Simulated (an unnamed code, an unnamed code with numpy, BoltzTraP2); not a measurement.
## RaF2: Seebeck coefficient, 200 K against p-type doping, fitted and tested on a withheld row

The database entry behind the starting cell is an old determination (1936), so it need not match the best structure at ambient conditions.

System: RaF2, 1 Ra and 2 F in the cell, space group Fm-3m. Cell as run: a = 4.503, b = 4.503, c = 4.503 Å, angles 60.0, 60.0, 60.0°, 3 atoms. From the study “Carriers in RaF2”.

Method: DFT PBEsol, scalar-relativistic, plane waves, PAW (unnamed code). Settings shared by all rows: cutoff 540 eV, Gaussian occupations. Semilocal functionals usually give gaps that are too small, and light masses that are too light along with them. Spin–orbit coupling is left out, which can shift and split bands of the heavier elements.

Boltzmann transport in rigid bands with a constant relaxation time, without phonon drag. Mean of the diagonal.

Computed values, one withheld:

| p-type doping (cm⁻³) | Seebeck coefficient, 200 K (μV/K) |
| --- | --- |
| 1.000e17 | 1034.6 |
| 1.000e18 | 836.2 |
| 3.000e18 | ? |
| 1.000e19 | 637.8 |
| 3.000e19 | 543.3 |
| 1.000e20 | 440.0 |
| 3.000e20 | 346.7 |
| 1.000e21 | 247.3 |

Q: Choose a law, fit it, and give the withheld Seebeck coefficient, 200 K (p-type doping = 3.000e18 cm⁻³).

**Law.** For a non-degenerate semiconductor the Seebeck coefficient moves by (k/e) ln 10 = 198 μV/K for each decade of carriers, a straight line in log10 n. Only rows with |S| over 200 μV/K (a picked bound, near the onset of degeneracy) and past any maximum of |S| are used. In symbols, S = c0 + c1 log10 n, with Seebeck coefficient, 200 K in μV/K.

**Fit.** Least squares on 7 rows: the means are 19.2791 for log10 n and 583.7 for the value; the sums about the means are Sxx = 11.8636 and Sxy = -2340.12. So c1 = Sxy/Sxx = -197.252 and c0 = 583.7 − c1 × 19.2791 = 4386.55.

| p-type doping (cm⁻³) | log10 n | computed | fit | computed − fit |
| --- | --- | --- | --- | --- |
| 1.000e17 | 17 | 1034.6 | 1033.27 | 1.33 |
| 1.000e18 | 18 | 836.2 | 836.01 | 0.19 |
| 1.000e19 | 19 | 637.8 | 638.76 | -0.96 |
| 3.000e19 | 19.477 | 543.3 | 544.67 | -1.37 |
| 1.000e20 | 20 | 440.0 | 441.51 | -1.51 |
| 3.000e20 | 20.477 | 346.7 | 347.42 | -0.72 |
| 1.000e21 | 21 | 247.3 | 244.26 | 3.04 |

The slope is -197 μV/K a decade, 99 % of the non-degenerate 198.

**Prediction.** At p-type doping = 3.000e18 cm⁻³, log10 n = 18.477, so the law predicts 741.92 μV/K. The computed value is 741.5 μV/K, 0.42 below the prediction (0.1 % of it). The row lies between fitted rows, so this is an interpolation. The miss is smaller than the rms residual of the fit, 1.54.

Wall times in the study that this comes from, which may hold more runs than are used here (unnamed code, PBEsol, RaF2, 3 atoms, k-mesh 6×6×6, cutoff 540 eV), all on 4 threads of Arm Neoverse V2, shared host:

| run | dense mesh | runs | wall time |
| --- | --- | --- | --- |
| SCF | – | 2 | 0.8 to 0.95 s each |
| SCF, dense-mesh levels and bands, from a saved state | 16×16×16 | 1 | 3.7 s |
| SCF and states at listed k-points, from a saved state | – | 3 | 0.96 to 2.5 s each |

Each time is that of one step. Some steps read the files of earlier runs, which need not all be listed here.

[Hosts, paths, dates, database ids (printed as entryN), source tags and the programs' standing remarks are cut or masked in the printed files.]
